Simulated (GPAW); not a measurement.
# Li2Se (Fm-3m): dielectric function

Aim: the dielectric function of Li2Se (Fm-3m), with and without local fields.

Main program and level: GPAW 26.7.0; PBE and many-body steps on it, plane waves.

Most raw output is cut from this account.

## (1) Starting point

The structure is cubic, space group Fm-3m (No. 225). Conventional cell: a = 6.005 Å, b = 6.005 Å, c = 6.005 Å, α = 90.00°, β = 90.00°, γ = 90.00°. Nearest to Li lie 4 Se at 2.60 Å. Nearest to Se lie 8 Li at 2.60 Å. Farther neighbours and most contacts between anions are not listed.

Coordinates:

```cif
data_structure
_symmetry_space_group_name_H-M 'P 1'
_symmetry_Int_Tables_number 1
_cell_length_a 4.2462
_cell_length_b 4.2462
_cell_length_c 4.2462
_cell_angle_alpha 60.000
_cell_angle_beta 60.000
_cell_angle_gamma 60.000
_cell_volume 54.14
loop_
_atom_site_label
_atom_site_type_symbol
_atom_site_fract_x
_atom_site_fract_y
_atom_site_fract_z
_atom_site_occupancy
Li1 Li 0.25000 0.25000 0.25000 1
Li2 Li 0.75000 0.75000 0.75000 1
Se3 Se 0.00000 0.00000 0.00000 1
```

The cell and positions come from the Crystallography Open Database and are kept as given unless a step says otherwise.

## (2) Empty states on the mesh, 8×8×8 mesh, 71 bands

This step: GPAW 26.7.0; DFT, PBE, plane waves, PAW.

The sums over transitions need many empty states on a uniform mesh; this step solves for them.

The input, run.py:

```python
import json
import numpy as np
from gpaw.mpi import world
from gpaw import GPAW

calc = GPAW('gs.gpw').fixed_density(kpts={'size': (8, 8, 8), 'gamma': True},
    nbands=82,
    convergence={'bands': 71},
    txt='nscf.txt')
calc.write('full.gpw', mode='all')
res = {}
kpts = calc.get_ibz_k_points()
res['kpts'] = kpts
res['eigenvalues'] = [calc.get_eigenvalues(kpt=k) for k in range(len(kpts))]
res['n_electrons'] = calc.get_number_of_electrons()

if world.rank == 0:
    with open('result.json', 'w') as f:
        json.dump(res, f, default=lambda x: x.tolist())
```

Command:

```bash
$ mpirun -n 4 gpaw python run.py
```

It took 30 s on 4 MPI ranks of AMD EPYC 7R43, shared host; peak memory 0.79 GiB.

Numbers from this step:

```
gap                                                           : 2.974 eV
k of the valence top                                          : 0, 0, 0
k of the conduction bottom                                    : 0.5, 0.5, 0
least direct gap                                              : 3.381 eV
k points computed                                             : 29
lowest point of the top converged band, above the valence top : 59.0356 eV
```

On this mesh the gap is 2.974 eV.

## (3) RPA response

The response function is computed on a frequency grid, with local fields up to the given cutoff.

This step: linear response, RPA, on PBE, plane waves, PAW.

The input, run.py:

```python
import json
import numpy as np
from gpaw.mpi import world
from gpaw.response.df import DielectricFunction

df = DielectricFunction('full.gpw',
    ecut=50,
    nbands=71,
    eta=0.2,
    frequencies={'type': 'nonlinear', 'domega0': 0.05, 'omega2': 10.0},
    intraband=False,
    txt='df.txt')
res = {'optical': {}, 'eels': []}
for d in 'x':
    y0, y = df.get_dielectric_function(direction=d, xc='RPA', filename=None)
    res['optical'][d] = [y0.real, y0.imag, y.real, y.imag]
res['w'] = df.get_frequencies()
for q_c in [[0.125, 0, 0], [0.25, 0, 0], [0.5, 0, 0], [0.75, 0, 0], [1.25, 0, 0]]:
    res['eels'].append(df.get_eels_spectrum(q_c=q_c, xc='RPA', filename=None))

if world.rank == 0:
    with open('result.json', 'w') as f:
        json.dump(res, f, default=lambda x: x.tolist())
```

Command:

```bash
$ mpirun -n 4 gpaw python run.py
```

Wall time 23 s (4 MPI ranks); peak memory 0.99 GiB.

This step gave:

```
ε at zero frequency           : 3.880
the same without local fields : 4.710
```

The static value is 3.88.

The ε₂ has structure finer than the step of the table below, so its rows give means over 1 eV, whole bins alone (the curve runs from 0 to 39.8 eV). Peaks (eV: height): xx, no local fields 6.0: 9.47, 6.8: 10.3; xx, local fields 6.0: 6.53, 6.8: 6.90.

RPA, broadening 0.2 eV. Table of ε₂ by photon energy; means over each step:

| photon energy (eV) | xx, no local fields | xx, local fields |
| --- | --- | --- |
| 1 | 0.0435 | 0.0316 |
| 2 | 0.112 | 0.0813 |
| 3 | 0.355 | 0.274 |
| 4 | 1.64 | 1.23 |
| 5 | 5.90 | 4.00 |
| 6 | 8.86 | 5.66 |
| 7 | 7.96 | 6.00 |
| 8 | 3.97 | 3.37 |
| 9 | 3.00 | 3.02 |
| 10 | 1.62 | 1.92 |
| 11 | 1.10 | 1.27 |
| 12 | 0.740 | 0.933 |
| 13 | 0.490 | 0.464 |
| 14 | 0.576 | 0.495 |
| 15 | 0.651 | 0.483 |
| 16 | 0.579 | 0.659 |
| 17 | 0.346 | 0.547 |
| 18 | 0.241 | 0.370 |
| 19 | 0.229 | 0.318 |
| 20 | 0.153 | 0.282 |
| 21 | 0.109 | 0.216 |
| 22 | 0.1000 | 0.160 |
| 23 | 0.105 | 0.173 |
| 24 | 0.0767 | 0.175 |
| 25 | 0.0717 | 0.149 |
| 26 | 0.0691 | 0.141 |
| 27 | 0.0545 | 0.144 |
| 28 | 0.0475 | 0.127 |
| 29 | 0.0414 | 0.145 |
| 30 | 0.0279 | 0.116 |
| 31 | 0.0271 | 0.0987 |
| 32 | 0.0251 | 0.0861 |
| 33 | 0.0219 | 0.0782 |
| 34 | 0.0136 | 0.0533 |
| 35 | 0.0128 | 0.0375 |
| 36 | 0.0142 | 0.0357 |
| 37 | 0.0121 | 0.0298 |
| 38 | 0.0110 | 0.0230 |
| 39 | 0.00981 | 0.0209 |

Optical limit, local fields. The loss function, xx by energy loss; read off at these points:

```
energy loss (eV)  loss function, xx
             0.0                  0
             1.0            0.00197
             2.0            0.00439
             3.0            0.00958
             4.0             0.0364
             5.0             0.0700
             6.0              0.131
             7.0              0.149
             8.0              0.334
             9.0              0.317
            10.0              0.459
            11.0              0.729
            12.0              0.787
            13.0               2.21
            14.0               1.55
            14.2               1.74
            15.0               1.11
            16.0               1.00
            17.0               1.58
            17.2               1.61
            18.0               1.63
            19.0              0.876
            19.6               1.08
            20.0              0.991
            21.0              0.666
            22.0              0.445
            23.0              0.384
            24.0              0.396
            25.0              0.321
            26.0              0.275
            27.0              0.275
            28.0              0.242
            29.0              0.269
            30.0              0.212
            31.0              0.184
            32.0              0.157
            33.0              0.137
            34.0             0.0886
            35.0             0.0612
            36.0             0.0566
            37.0             0.0454
            38.0             0.0342
            39.0             0.0308
```

The -Im 1/eps(q) has structure finer than the step of the table below, so its rows give means over 2 eV, whole bins alone (the curve runs from 0 to 39.8 eV). Peaks (eV: height): q = 0.227 1/A 13.0: 2.01, 18.0: 1.68; q = 0.453 1/A 12.8: 1.62, 18.0: 1.67; q = 0.906 1/A 12.6: 0.804, 17.4: 1.27; q = 1.359 1/A 13.0: 0.390, 18.6: 0.906, 23.6: 0.803; q = 2.265 1/A 21.0: 0.216, 28.2: 0.319, 33.0: 0.355, 36.4: 0.314.

RPA, local fields; q along the first reciprocal vector. The -Im 1/eps(q) by energy loss; means over each step:

```csv
energy loss (eV),q = 0.227 1/A,q = 0.453 1/A,q = 0.906 1/A,q = 1.359 1/A,q = 2.265 1/A
2,0.00421,0.00359,0.00238,0.00166,0.00101
4,0.0292,0.0192,0.00825,0.00724,0.00748
6,0.112,0.0953,0.0540,0.0436,0.0448
8,0.240,0.214,0.173,0.142,0.0896
10,0.449,0.391,0.274,0.195,0.109
12,1.05,1.03,0.656,0.296,0.103
14,1.50,1.17,0.567,0.288,0.0941
16,1.10,1.08,0.831,0.426,0.115
18,1.44,1.47,1.22,0.699,0.142
20,1.00,1.03,0.992,0.663,0.164
22,0.544,0.591,0.802,0.626,0.186
24,0.396,0.430,0.593,0.715,0.238
26,0.280,0.299,0.437,0.622,0.270
28,0.233,0.249,0.324,0.513,0.293
30,0.192,0.189,0.239,0.359,0.286
32,0.133,0.139,0.164,0.268,0.327
34,0.0778,0.0885,0.121,0.194,0.297
36,0.0441,0.0537,0.0737,0.124,0.295
38,0.0272,0.0338,0.0573,0.105,0.270
```

## (4) ALDA response

This step: linear response, ALDA, on PBE, plane waves, PAW.

run.py, as its differences from that of step 3:

```diff
@@ -14,7 +14,7 @@
 for d in 'x':
-    y0, y = df.get_dielectric_function(direction=d, xc='RPA', filename=None)
+    y0, y = df.get_dielectric_function(direction=d, xc='ALDA', filename=None)
     res['optical'][d] = [y0.real, y0.imag, y.real, y.imag]
 res['w'] = df.get_frequencies()
-for q_c in [[0.125, 0, 0], [0.25, 0, 0], [0.5, 0, 0], [0.75, 0, 0], [1.25, 0, 0]]:
-    res['eels'].append(df.get_eels_spectrum(q_c=q_c, xc='RPA', filename=None))
+for q_c in [[0.5, 0, 0]]:
+    res['eels'].append(df.get_eels_spectrum(q_c=q_c, xc='ALDA', filename=None))
```

Command:

```bash
$ mpirun -n 4 gpaw python run.py
```

It took 13 s on 4 MPI ranks; peak memory 0.97 GiB.

This step gave:

```yaml
eps_at_zero_frequency: 4.213
the_same_without_local_fields: 4.710
```

The static value is 4.21.

## (5) RPA response, local-field cutoff (8×8×8 mesh, 71 bands, screening to 5 eV, broadening 0.2 eV)

This step: linear response, RPA, on PBE, plane waves, PAW.

run.py, as its differences from that of step 4:

```diff
@@ -6,3 +6,3 @@
 df = DielectricFunction('full.gpw',
-    ecut=50,
+    ecut=5,
     nbands=71,
@@ -14,3 +14,3 @@
 for d in 'x':
-    y0, y = df.get_dielectric_function(direction=d, xc='ALDA', filename=None)
+    y0, y = df.get_dielectric_function(direction=d, xc='RPA', filename=None)
     res['optical'][d] = [y0.real, y0.imag, y.real, y.imag]
@@ -18,3 +18,3 @@
 for q_c in [[0.5, 0, 0]]:
-    res['eels'].append(df.get_eels_spectrum(q_c=q_c, xc='ALDA', filename=None))
+    res['eels'].append(df.get_eels_spectrum(q_c=q_c, xc='RPA', filename=None))
```

Command:

```bash
$ mpirun -n 4 gpaw python run.py
```

It took 9 s on 4 MPI ranks; peak memory 0.87 GiB.

This step gave:

```yaml
eps_at_zero_frequency: 4.710
the_same_without_local_fields: 4.710
```

The static value is 4.71.

## (6) RPA response, fewer bands (8×8×8 mesh, 6 bands, screening to 50 eV, broadening 0.2 eV)

run.py, as its differences from that of step 5:

```diff
@@ -6,4 +6,4 @@
 df = DielectricFunction('full.gpw',
-    ecut=5,
-    nbands=71,
+    ecut=50,
+    nbands=6,
     eta=0.2,
@@ -17,3 +17,3 @@
 res['w'] = df.get_frequencies()
-for q_c in [[0.5, 0, 0]]:
+for q_c in []:
     res['eels'].append(df.get_eels_spectrum(q_c=q_c, xc='RPA', filename=None))
```

Command:

```bash
$ mpirun -n 4 gpaw python run.py
```

The job ended after 6.6 s (4 MPI ranks; peak memory 0.89 GiB).

This step gave:

```yaml
eps_at_zero_frequency: 3.360
the_same_without_local_fields: 3.663
```

## (7) RPA response, scissors (8×8×8 mesh, 71 bands, screening to 50 eV, broadening 0.2 eV)

run.py, as its differences from that of step 6:

```diff
@@ -7,3 +7,3 @@
     ecut=50,
-    nbands=6,
+    nbands=71,
     eta=0.2,
@@ -11,2 +11,3 @@
     intraband=False,
+    eshift=0.5,
     txt='df.txt')
```

Command:

```bash
$ mpirun -n 4 gpaw python run.py
```

Run time: 9.3 s. Hardware: 4 MPI ranks; peak memory 0.97 GiB.

Numbers from this step:

```yaml
eps_at_zero_frequency: 3.693
the_same_without_local_fields: 4.439
```

The static value is 3.69.

## (8) RPA response, q off the mesh (8×8×8 mesh, 71 bands, screening to 30 eV, broadening 0.2 eV)

run.py, as its differences from that of step 7:

```diff
@@ -6,3 +6,3 @@
 df = DielectricFunction('full.gpw',
-    ecut=50,
+    ecut=30,
     nbands=71,
@@ -11,3 +11,2 @@
     intraband=False,
-    eshift=0.5,
     txt='df.txt')
@@ -18,3 +17,3 @@
 res['w'] = df.get_frequencies()
-for q_c in []:
+for q_c in [[0.137, 0, 0]]:
     res['eels'].append(df.get_eels_spectrum(q_c=q_c, xc='RPA', filename=None))
```

Command:

```bash
$ mpirun -n 4 gpaw python run.py
```

Elapsed: 19 s, on 4 MPI ranks; peak memory 0.88 GiB.

The run stopped with an error after 19 s.

The program's words: ValueError: Requested k-point is not on the grid. Please check that your q-points of interest are commensurate with the k-point grid.

The fault put into this input: q off the mesh.

## (9) The runs together

Times are wall times on 4 MPI ranks of AMD EPYC 7R43, shared host, good to a factor of about two.

```csv
run,ε(0),without local fields,time
RPA response,3.88,4.71,23 s
ALDA response,4.21,4.71,13 s
"RPA response, local-field cutoff (8×8×8 mesh, 71 bands, screening to 5 eV, broadening 0.2 eV)",4.71,4.71,9 s
"RPA response, fewer bands (8×8×8 mesh, 6 bands, screening to 50 eV, broadening 0.2 eV)",3.36,3.66,6.6 s
"RPA response, scissors (8×8×8 mesh, 71 bands, screening to 50 eV, broadening 0.2 eV)",3.69,4.44,9.3 s
```

## (10) Summary of results

```
RPA response                                                                                  : ε(0) 3.88
ALDA response                                                                                 : ε(0) 4.21
RPA response, local-field cutoff (8×8×8 mesh, 71 bands, screening to 5 eV, broadening 0.2 eV) : ε(0) 4.71
RPA response, fewer bands (8×8×8 mesh, 6 bands, screening to 50 eV, broadening 0.2 eV)        : ε(0) 3.36
RPA response, scissors (8×8×8 mesh, 71 bands, screening to 50 eV, broadening 0.2 eV)          : ε(0) 3.69
```

In the optical limit the electronic ε(0) is 3.88, against 4.71 without local fields. ALDA response: ε(0) = 4.21. RPA response, local-field cutoff (8×8×8 mesh, 71 bands, screening to 5 eV, broadening 0.2 eV): ε(0) = 4.71. RPA response, fewer bands (8×8×8 mesh, 6 bands, screening to 50 eV, broadening 0.2 eV): ε(0) = 3.36. RPA response, scissors (8×8×8 mesh, 71 bands, screening to 50 eV, broadening 0.2 eV): ε(0) = 3.69. ε(0) converges slowly with a Γ-centred mesh, and this one is not shown settled. Unless a shift is named, the levels are those of the density functional, and only a kernel with a long-range part can bind an exciton.

[Paths, hosts, dates, memory and timing lines, banners, echoed tables and standing remarks are left out of the program output.]

[Logs are printed without paths, hosts, clocks, repeated set-up lines and the standing remarks that a program may print on its own settings, such as how far it seeks lower states.]

[Runs of the session that timed out or met a known fault of the program may be left out.]

[Hosts, paths, dates, database ids (printed as entryN), source tags and the programs' standing remarks are cut or masked in the printed files.]
